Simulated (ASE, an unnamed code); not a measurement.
# Structural relaxation of void in Rb2H4Pd (98 atoms)

How does void in Rb2H4Pd (98 atoms) relax, and what do bonds, charges and levels look like afterwards?

Main program and level: unnamed code; Kohn-Sham DFT, PBEsol, PAW (set soft_2), plane waves.

**1. The structure**

The cell holds 98 atoms: 28 Rb, 56 H and 14 Pd. Cell: a = 11.654 Å, b = 11.654 Å, c = 16.990 Å, α = 90.0°, β = 90.0°, γ = 90.0°. It derives from Rb2H4Pd (P4_2/mnm, COD entry), repeated 2×2×2. P4_2/mnm (COD entry) Rb2H4Pd (cell 5.827, 5.827, 8.495, 90, 90, 90), 2 x 2 x 2 conventional cells, the 4 Rb, 8 H, 2 Pd nearest the centre removed; not relaxed, displaced by a Gaussian of 0.02 Å. Nearest the centre at fractional (0.520, 0.540, 0.507): Rb44 at 3.77 Å, Rb31 at 3.90 Å, Rb68 at 3.92 Å, Rb55 at 4.05 Å, H73 at 4.69 Å, H48 at 4.74 Å, H37 at 4.81 Å, H74 at 4.92 Å.

Limits known from the start: The main run has no spin polarisation, so any moments at edges, vacancies or dangling bonds can't form in it. Sampling is at Γ alone, for a cell whose shortest periodic width is 12 Å.

**2. Single point at the start**

The forces at the start show how far the geometry lies from a minimum of this functional.

Input file input.yaml:

```yaml
crystal:
  lattice:
    - [11.654, 0.0, 0.0]
    - [0.0, 11.654, 0.0]
    - [0.0, 0.0, 16.99]
  atoms:
    - { symbol: Rb, position: [0.00128, 0.24726, 0.12611] }
    - { symbol: Rb, position: [0.00134, 0.25298, 0.37446] }
    - { symbol: Rb, position: [0.25251, 0.99611, 0.12547] }
    - { symbol: Rb, position: [0.24849, 0.00196, 0.37463] }
    - { symbol: H, position: [0.09745, 0.1008, 0.9978] }
    - { symbol: H, position: [0.40203, 0.398, 0.00056] }
    - { symbol: H, position: [0.14726, 0.35399, 0.24973] }
    - { symbol: H, position: [0.35082, 0.14734, 0.25091] }
    - { symbol: H, position: [0.99907, 0.00138, 0.09895] }
    - { symbol: H, position: [0.25372, 0.24932, 0.34736] }
    - { symbol: H, position: [0.25083, 0.24841, 0.152] }
    - { symbol: H, position: [0.99788, 0.99956, 0.40003] }
    - { symbol: Pd, position: [0.99982, 0.00301, 0.99735] }
    - { symbol: Pd, position: [0.24958, 0.24865, 0.24794] }
    - { symbol: Rb, position: [0.99805, 0.2503, 0.62574] }
    - { symbol: Rb, position: [0.99947, 0.24459, 0.87469] }
    - { symbol: Rb, position: [0.25035, 0.99684, 0.62629] }
    - { symbol: Rb, position: [0.25035, 0.00017, 0.87488] }
    - { symbol: H, position: [0.09956, 0.10093, 0.49973] }
    - { symbol: H, position: [0.14795, 0.34998, 0.75154] }
    - { symbol: H, position: [0.35151, 0.15026, 0.74745] }
    - { symbol: H, position: [0.99768, 0.99906, 0.59993] }
    - { symbol: H, position: [0.24828, 0.24949, 0.84847] }
    - { symbol: H, position: [0.25091, 0.24857, 0.65357] }
    - { symbol: H, position: [0.99966, 0.00054, 0.90203] }
    - { symbol: Pd, position: [0.00349, 0.00102, 0.49909] }
    - { symbol: Pd, position: [0.25042, 0.24999, 0.74986] }
    - { symbol: Rb, position: [0.99608, 0.74748, 0.12497] }
    - { symbol: Rb, position: [0.99915, 0.75009, 0.3745] }
    - { symbol: Rb, position: [0.25306, 0.50013, 0.12528] }
    - { symbol: Rb, position: [0.24972, 0.49805, 0.37498] }
    - { symbol: H, position: [0.10169, 0.60044, 0.99986] }
    - { symbol: H, position: [0.39756, 0.8952, 0.99995] }
    - { symbol: H, position: [0.14894, 0.85044, 0.24807] }
    - { symbol: H, position: [0.35352, 0.65115, 0.24823] }
    - { symbol: H, position: [0.00257, 0.501, 0.09966] }
    - { symbol: H, position: [0.2508, 0.74935, 0.34874] }
    - { symbol: H, position: [0.25242, 0.75083, 0.15053] }
    - { symbol: H, position: [0.99977, 0.50211, 0.40178] }
    - { symbol: Pd, position: [0.99755, 0.49942, 0.001] }
    - { symbol: Pd, position: [0.24863, 0.7523, 0.24886] }
    - { symbol: Rb, position: [0.00041, 0.75008, 0.62467] }
    - { symbol: Rb, position: [0.00055, 0.74919, 0.87434] }
    - { symbol: Rb, position: [0.24999, 0.50166, 0.62581] }
    - { symbol: Rb, position: [0.25204, 0.49862, 0.87619] }
    - { symbol: H, position: [0.09812, 0.60511, 0.50122] }
    - { symbol: H, position: [0.14671, 0.85118, 0.74789] }
    - { symbol: H, position: [0.35006, 0.64704, 0.74968] }
    - { symbol: H, position: [0.99775, 0.49868, 0.6012] }
    - { symbol: H, position: [0.25315, 0.75186, 0.85] }
    - { symbol: H, position: [0.99928, 0.49946, 0.90007] }
    - { symbol: Pd, position: [0.00129, 0.49983, 0.5009] }
    - { symbol: Pd, position: [0.25207, 0.74976, 0.74829] }
    - { symbol: Rb, position: [0.50124, 0.25109, 0.12617] }
    - { symbol: Rb, position: [0.50091, 0.25033, 0.37609] }
    - { symbol: Rb, position: [0.75295, 0.99927, 0.12625] }
    - { symbol: Rb, position: [0.74924, 0.99848, 0.3749] }
    - { symbol: H, position: [0.59989, 0.10277, 0.00127] }
    - { symbol: H, position: [0.90204, 0.40016, 0.99867] }
    - { symbol: H, position: [0.6465, 0.3496, 0.25151] }
    - { symbol: H, position: [0.84823, 0.14823, 0.24854] }
    - { symbol: H, position: [0.49916, 0.99849, 0.09932] }
    - { symbol: H, position: [0.75297, 0.2517, 0.34933] }
    - { symbol: H, position: [0.75343, 0.25017, 0.15102] }
    - { symbol: H, position: [0.49867, 0.00118, 0.39994] }
    - { symbol: Pd, position: [0.49811, 0.00212, 0.00127] }
    - { symbol: Pd, position: [0.75098, 0.24676, 0.24942] }
    - { symbol: Rb, position: [0.49835, 0.25131, 0.62509] }
    - { symbol: Rb, position: [0.49865, 0.24926, 0.87365] }
    - { symbol: Rb, position: [0.75176, 0.99912, 0.62402] }
    - { symbol: Rb, position: [0.74914, 0.99919, 0.87735] }
    - { symbol: H, position: [0.59957, 0.10272, 0.49901] }
    - { symbol: H, position: [0.89778, 0.40067, 0.50235] }
    - { symbol: H, position: [0.64936, 0.34868, 0.74999] }
    - { symbol: H, position: [0.84671, 0.14797, 0.75105] }
    - { symbol: H, position: [0.50138, 0.99964, 0.59801] }
    - { symbol: H, position: [0.74817, 0.25268, 0.84734] }
    - { symbol: H, position: [0.75157, 0.24873, 0.65265] }
    [... 14 atom lines left out ...]
    - { symbol: H, position: [0.8997, 0.89867, 0.499] }
    - { symbol: H, position: [0.64898, 0.85328, 0.75167] }
    - { symbol: H, position: [0.85066, 0.64491, 0.75033] }
    - { symbol: H, position: [0.75148, 0.74909, 0.84977] }
    - { symbol: H, position: [0.50194, 0.50171, 0.90102] }
    - { symbol: Pd, position: [0.75148, 0.75101, 0.75007] }
kpoints:
  mp_grid: { grid: [1, 1, 1] }
hamiltonian:
  xc: pbesol
scf:
  occupations: { method: gaussian, width: 0.05 }
output:
  forces: true
  stress: true
  populations: true
  dos:
    method: { smearing: { sigma: 0.08 } }
    de: 0.1
    projected: { site_lists: { H: [H], Pd: [Pd], Rb: [Rb] } }
  eigenvalues: true
```

The run is started by

```console
$ dft run input.yaml --threads 4 --pin off --max-ram 8192MiB --backend cpu --events-out ev --progress --plain --runs-dir out
```

Numbers of over 12 decimals in the logs are rounded to 6 here.

The program printed:

```text
Engine: dft, aarch64-unknown-linux-gnu
Pseudopotentials: kind: paw
Pseudopotential: Rb, paw, valence charge 9, recommended cutoff 420 eV (normal), Rb.paw
Pseudopotential: H, paw, valence charge 1, recommended cutoff 420 eV (normal), H.paw
Pseudopotential: Pd, paw, valence charge 18, recommended cutoff 420 eV (normal), Pd.paw
[... 3 lines on functional and potentials left out ...]
Crystal: 98 atoms, lattice volume = 2307.509 Å³
Basis set: ecut = 420 eV, 45241 PW (Γ), exchange–correlation on 160×160×240 points (8 copies of the dense FFT grid, shifted against one another)
Bands: 378, of which v1, the nominal top of the filled ones, is band 280 counted from 1 (279 counted from 0)
Symmetry: 1 space group operations
Space group: P1 (ITA 1), of the structure as read, at distance tolerance 1.3e-4 Å
k-points: 1
[... 9 lines on functional and potentials left out ...]
Initial density: superposition of atomic densities (neutral atoms: chi_scale 0, normalization atom), corrected by the library's trained network
Initial wavefunctions: pseudopotential atomic-orbital guess
Functional: x = pbesol(κ = 0.804, μ = 0.123457), c = pbesol(β = 0.046)
SCF iter   1: F=—  HF=-187660.807526 eV  |F-HF|=—  |Δ(HF+E_count)|=         —  Δρ=5.36e-3  dr2=1.27e0  ethr=1.77e-3  ⟨swp⟩=6.0  Hψ=1509  notcnv=0  defer=70
preconditioner: auto → LDOS  [insulator: Δε(μ)=0.139 eV  Ē_g=10.441 eV  σ=0.050 eV  W_gap=0.95  n_scr=374 (ndim 8)  ℏωp=15.3 eV  f_vac=0.226  D(μ)=6.49/eV (n_scr^D=14)  ε∞_Penn≈3.1  β→1.0]
SCF iter   2: F=—  HF=-187663.205062 eV  |F-HF|=—  |Δ(HF+E_count)|=    2.40e0  Δρ=1.63e-2  dr2=2.22e1  ethr=2.27e-4  ⟨swp⟩=4.0  Hψ=819  notcnv=0  defer=92  recentre
preconditioner: auto → Resta (q_TF=auto, 2.155 Å⁻¹)  ε∞=3.1  [insulator: Δε(μ)=0.438 eV  Ē_g=10.487 eV  σ=0.050 eV  W_gap=1.00  n_scr=374 (ndim 8)  ℏωp=15.3 eV  f_vac=0.221  D(μ)=0.00/eV (n_scr^D=0)  ε∞_Penn≈3.1  β→0.5]
SCF iter   3: F=—  HF=-187660.641382 eV  |F-HF|=—  |Δ(HF+E_count)|=    2.56e0  Δρ=3.47e-3  dr2=6.88e-1  ethr=2.27e-4  ⟨swp⟩=4.0  Hψ=731  notcnv=0  defer=89
SCF iter   4: F=—  HF=-187660.702042 eV  |F-HF|=—  |Δ(HF+E_count)|=   6.07e-2  Δρ=6.48e-3  dr2=4.24e0  ethr=1.23e-4  ⟨swp⟩=2.0  Hψ=446  notcnv=0  defer=89  recentre
SCF iter   5: F=—  HF=-187660.557185 eV  |F-HF|=—  |Δ(HF+E_count)|=   1.45e-1  Δρ=1.71e-3  dr2=1.54e-1  ethr=1.23e-4  ⟨swp⟩=2.0  Hψ=309  notcnv=0  defer=89
SCF iter   6: F=—  HF=-187660.550724 eV  |F-HF|=—  |Δ(HF+E_count)|=   6.46e-3  Δρ=1.79e-3  dr2=2.85e-1  ethr=2.75e-5  ⟨swp⟩=2.0  Hψ=404  notcnv=0  defer=89
SCF iter   7: F=—  HF=-187660.545468 eV  |F-HF|=—  |Δ(HF+E_count)|=   5.26e-3  Δρ=9.22e-4  dr2=8.52e-2  ethr=2.75e-5  ⟨swp⟩=1.0  Hψ=435  notcnv=0  defer=89
SCF iter   8: F=—  HF=-187660.546572 eV  |F-HF|=—  |Δ(HF+E_count)|=   1.10e-3  Δρ=7.22e-4  dr2=4.19e-2  ethr=1.52e-5  ⟨swp⟩=2.0  Hψ=294  notcnv=0  defer=89
SCF iter   9: F=—  HF=-187660.545669 eV  |F-HF|=—  |Δ(HF+E_count)|=   9.04e-4  Δρ=3.45e-4  dr2=1.10e-2  ethr=7.48e-6  ⟨swp⟩=2.0  Hψ=290  notcnv=0  defer=89
SCF iter  10: F=—  HF=-187660.546054 eV  |F-HF|=—  |Δ(HF+E_count)|=   3.85e-4  Δρ=1.69e-4  dr2=1.90e-3  ethr=1.97e-6  ⟨swp⟩=2.0  Hψ=295  notcnv=0  defer=89
SCF iter  11: F=—  HF=-187660.546416 eV  |F-HF|=—  |Δ(HF+E_count)|=   3.62e-4  Δρ=7.79e-5  dr2=4.45e-4  ethr=3.39e-7  ⟨swp⟩=2.0  Hψ=403  notcnv=0  defer=89
SCF iter  12: F=—  HF=-187660.546569 eV  |F-HF|=—  |Δ(HF+E_count)|=   1.54e-4  Δρ=6.36e-5  dr2=2.95e-4  ethr=7.94e-8  ⟨swp⟩=2.0  Hψ=401  notcnv=0  defer=89
SCF iter  13: F=—  HF=-187660.546606 eV  |F-HF|=—  |Δ(HF+E_count)|=   3.66e-5  Δρ=3.51e-5  dr2=8.81e-5  ethr=5.27e-8  ⟨swp⟩=2.0  Hψ=389  notcnv=0  defer=89
SCF iter  14: F=—  HF=-187660.546894 eV  |F-HF|=—  |Δ(HF+E_count)|=   2.88e-4  Δρ=3.25e-5  dr2=1.02e-4  ethr=1.57e-8  ⟨swp⟩=2.0  Hψ=462  notcnv=0  defer=89
SCF iter  15: F=—  HF=-187660.546896 eV  |F-HF|=—  |Δ(HF+E_count)|=   1.52e-6  Δρ=8.62e-6  dr2=4.80e-6  ethr=1.57e-8  ⟨swp⟩=2.0  Hψ=291  notcnv=0  defer=89
SCF iter  16: F=—  HF=-187660.546898 eV  |F-HF|=—  |Δ(HF+E_count)|=   2.14e-6  Δρ=1.13e-5  dr2=1.12e-5  ethr=8.56e-10  ⟨swp⟩=2.0  Hψ=401  notcnv=0  defer=89
SCF iter  17: F=—  HF=-187660.546898 eV  |F-HF|=—  |Δ(HF+E_count)|=   2.40e-7  Δρ=3.56e-6  dr2=9.26e-7  ethr=8.56e-10  ⟨swp⟩=2.0  Hψ=370  notcnv=0  defer=89
SCF iter  18: F=—  HF=-187660.546898 eV  |F-HF|=—  |Δ(HF+E_count)|=   3.10e-7  Δρ=3.24e-6  dr2=8.06e-7  ethr=1.65e-10  ⟨swp⟩=2.0  Hψ=401  notcnv=0  defer=89
SCF iter  19: F=-187660.546898 eV  HF=-187660.546898 eV  |F-HF|=7.51e-9  |Δ(HF+E_count)|=   2.21e-8  Δρ=1.25e-6  dr2=7.82e-8  ethr=1.79e-11  ⟨swp⟩=16.0  Hψ=2641  notcnv=0
SCF 1 converged in 19 iterations: F = -187660.546898 eV  dr2 = 7.82e-8
  greatest PAW one-centre occupation: 0.999 electrons in one spin orbital (limit 2), on the Pd atom at site 89 (counted from 0), in its partial waves of l = 0
SCF converged after 19 iterations
Free energy (F): -187660.546898 eV
Harris-Foulkes:  -187660.546898 eV  (|F-HF|=7.51e-9)
Internal energy: -187660.537578 eV  (E = F + TS)
E sigma→0 (E₀):  -187660.542238 eV
Entropy (-TS):   -0.009321 eV (-0.095 meV/atom)
Fermi energy:    3.014090 eV
--- Per-component energies (eV) ---
  E_band       = -8827.754895
  E_kinetic    = 13313.195704
  E_local      = -82070.482597  (includes V_loc(G=0)·N_el)
  E_nonlocal   = 8005.014903
  E_hartree    = 32515.340420
  E_xc         = -6450.471568
  E_vxc        = -7400.460605  (∫ρ·V_xc dr)
  E_paw        = -123542.275989  (= ΣΔE_a)
  E_vpaw       = -5705.670032  (= ΣTr[D̂ρ^β])
  E_aug_tail   = -0.057835  (compensation charges beyond the density's cutoff)
  E_ewald      = -29438.498732
  E_core_change = 7.698118  (= ΣΔE_core)
  E_smearing   = -0.009321  (= −TS)
  E_closure    = -0.000000  (closes the sum)
  Σ components = -187660.546898   (vs F -187660.546898, Δ=0.00e0)
--- Forces (eV/Å), atoms counted from 1 ---
  atom   1  Rb    -0.06415544     0.07147196     0.02202342
  atom   2  Rb    -0.28277989     0.18073983     0.01841731
  atom   3  Rb    -0.04378165     0.01910261     0.01075053
  atom   4  Rb     0.24520505    -0.21659541    -0.14272155
  atom   5  H      0.22438981     0.19197480    -0.02475126
  atom   6  H     -0.04021578    -0.06203851    -0.04041260
  atom   7  H      0.43849125    -0.42824584    -0.08938097
  atom   8  H     -0.29446449     0.28864092    -0.12570658
  atom   9  H      0.04870066     0.03703973    -0.68757137
  atom  10  H     -0.01421511     0.05315863    -0.25957244
  atom  11  H     -0.03889445    -0.03732897    -0.01661637
  atom  12  H      0.15489721     0.06286797     0.52778083
  atom  13  Pd    -0.49271587    -0.71903101     0.94802516
  atom  14  Pd     0.05801743     0.30934688     0.67710589
[...]
atom  97  H     -0.03814205    -0.10973834     0.40576627
  atom  98  Pd    -0.11362122    -0.16401876     1.59854505
  max |Σ_I F_I| component: 1.07e-4 eV/Å
--- Stress (GPa, compression-positive) ---
       -0.617974      -0.004970       0.021845
       -0.004970      -0.514140      -0.010725
        0.021845      -0.010725      -1.727571
  P = ⅓ Tr σ = -0.9532 GPa (-9.532 kbar)
--- Band table (eV) ---
  k-point 0: bands = ["-81.3855", "-81.2542", "-81.2076", "-81.1500", [... 362 levels ...], "8.7678", "8.8200", "8.8329", "8.8490", "8.8565", "8.9374", "8.9431", "8.9630", "8.9898", "9.0197", "9.0291", "9.0591"]
--- Löwdin populations: 98 sites ---
  site symbol       q [e]
     0     Rb      8.3358
     1     Rb      8.3546
     2     Rb      8.3365
[...]
97     Pd     17.3389
  spilling = 0.006346 (of n_electrons = 560.000000)
```

Wall time 37 s (4 threads of Arm Neoverse V2, shared host); peak memory 2.7 GiB; 2.4 min of CPU time.

Read from the output:

| Property | Result |
| --- | --- |
| free energy | -187660.5469 eV |
| free energy per atom | -1914.9035 eV/atom |
| SCF cycles | 19 |
| pressure | -0.9532 GPa |
| r.m.s. force component | 0.3369 eV/Å |
| longest force | 1.793 eV/Å |
| Fermi energy | 3.014 eV |
| levels partly filled by over 2 per cent | 1 |
| spilling of the projection | 0.006346 |

The r.m.s. force component of 0.34 eV/Å and the pressure of -0.95 GPa set the starting point.

Neighbours are counted within 3.43 Å (H-Rb), 2.12 Å (H-Pd).

Length of the force by element and coordination:

| element | coordination | atoms | mean length of the force (eV/Å) | spread | least | most |
| --- | --- | --- | --- | --- | --- | --- |
| H | all | 56 | 0.436 | 0.314 | 0.0564 | 1.79 |
| H | 3 | 3 | 0.434 | 0.113 | 0.327 | 0.590 |
| H | 4 | 14 | 0.410 | 0.160 | 0.103 | 0.672 |
| H | 5 | 39 | 0.446 | 0.362 | 0.0564 | 1.79 |
| Pd | all | 14 | 0.939 | 0.430 | 0.275 | 1.77 |
| Pd | 3 | 3 | 1.57 | 0.181 | 1.33 | 1.77 |
| Pd | 4 | 11 | 0.766 | 0.296 | 0.275 | 1.29 |
| Rb | all | 28 | 0.246 | 0.141 | 0.0429 | 0.565 |
| Rb | 5 | 1 | 0.364 | 0 | 0.364 | 0.364 |
| Rb | 6 | 5 | 0.410 | 0.140 | 0.225 | 0.565 |
| Rb | 7 | 4 | 0.320 | 0.0489 | 0.236 | 0.357 |
| Rb | 8 | 18 | 0.178 | 0.104 | 0.0429 | 0.345 |

(Continued in part 2 of 3.)

[Logs are printed without paths, hosts, clocks, repeated set-up lines and the standing remarks that a program may print on its own settings, such as how far it seeks lower states.]

[Hosts, paths, dates, database ids (printed as entryN), source tags and the programs' standing remarks are cut or masked in the printed files.]
